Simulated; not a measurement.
# InAs (F-43m): energy less the reference against strain, fitted and tested on a withheld row

The database entry behind the starting cell differs from later determinations by our own check (about 0.4 % short), so it need not match the best structure at ambient conditions.

System: InAs (F-43m), 1 As and 1 In in the cell. From the study “InAs (F-43m) under biaxial strain in the (001) plane”.

Method: DFT PBEsol, scalar-relativistic, plane waves, PAW; PAW set soft_1. Settings shared by all rows: cutoff 420 eV, 12×12×12 k-mesh, Gaussian occupations. The PAW files were made for PBE; the program adapts parts of them to the functional of the run, but their partial waves stay those of PBE, an approximation that was not tested in this session. Only the zone centre was solved, so an instability at another wavevector cannot show here. The k mesh is shifted off Γ, so the gap on the mesh misses a band edge that lies there. The shift also lowers the symmetry that the program can use, which splits degenerate modes slightly; labels are left out.

Stress is positive in compression; energies are extrapolated to zero smearing, and E0 is that at rest; the edges not held and the atoms are relaxed in each cell; all runs use 12×12×12 k points and Gaussian smearing of 0.015 eV.

The table, with one value held back:

```csv
strain (%),energy less the reference (meV/atom)
-4,22.59
-3,12.43
-2,5.40
-1,1.32
0,0.00
1,?
2,4.93
3,10.84
4,18.82
```

Q: Choose a law, fit it, and give the withheld energy less the reference (strain = 1 %).

**Law.** Counted from rest, the energy starts with the square of the strain, and a cubic term holds the first anharmonic part. In symbols, E = c2 x² + c3 x³, x in %, with energy less the reference in meV/atom.

**Fit.** Least squares on 7 rows gives c2 = 1.2936 and c3 = -0.02945.

```csv
strain (%),computed,fit,computed − fit
-4,22.59,22.582,0.008
-3,12.43,12.438,-0.008
-2,5.40,5.410,-0.010
-1,1.32,1.323,-0.003
2,4.93,4.939,-0.009
3,10.84,10.847,-0.007
4,18.82,18.813,0.007
```

The cubic term is negative, so stretching costs less than compression of the same size.

**Prediction.** At strain = 1 % the law predicts 1.264 meV/atom. The computed value is 1.26 meV/atom, within one unit of its last digit of the prediction. The row lies between fitted rows, so this is an interpolation. The miss is of the size of the rounding of the printed values.

Measured cost of this study's runs, whether or not they are used above (PBEsol, InAs, 2 atoms, k-mesh 12×12×12, cutoff 420 eV), all on 4 threads of Arm Neoverse N1, shared host:

| run | runs | wall time |
| --- | --- | --- |
| cell relaxation | 10 | 13 to 100 s each |
| DFPT phonons | 9 | 64 s to 3 min each |

[Logs are printed without paths, hosts, clocks, repeated set-up lines and the standing remarks that a program may print on its own settings, such as how far it seeks lower states.]

[Hosts, paths, dates, database ids (printed as entryN), source tags and the programs' standing remarks are cut or masked in the printed files.]
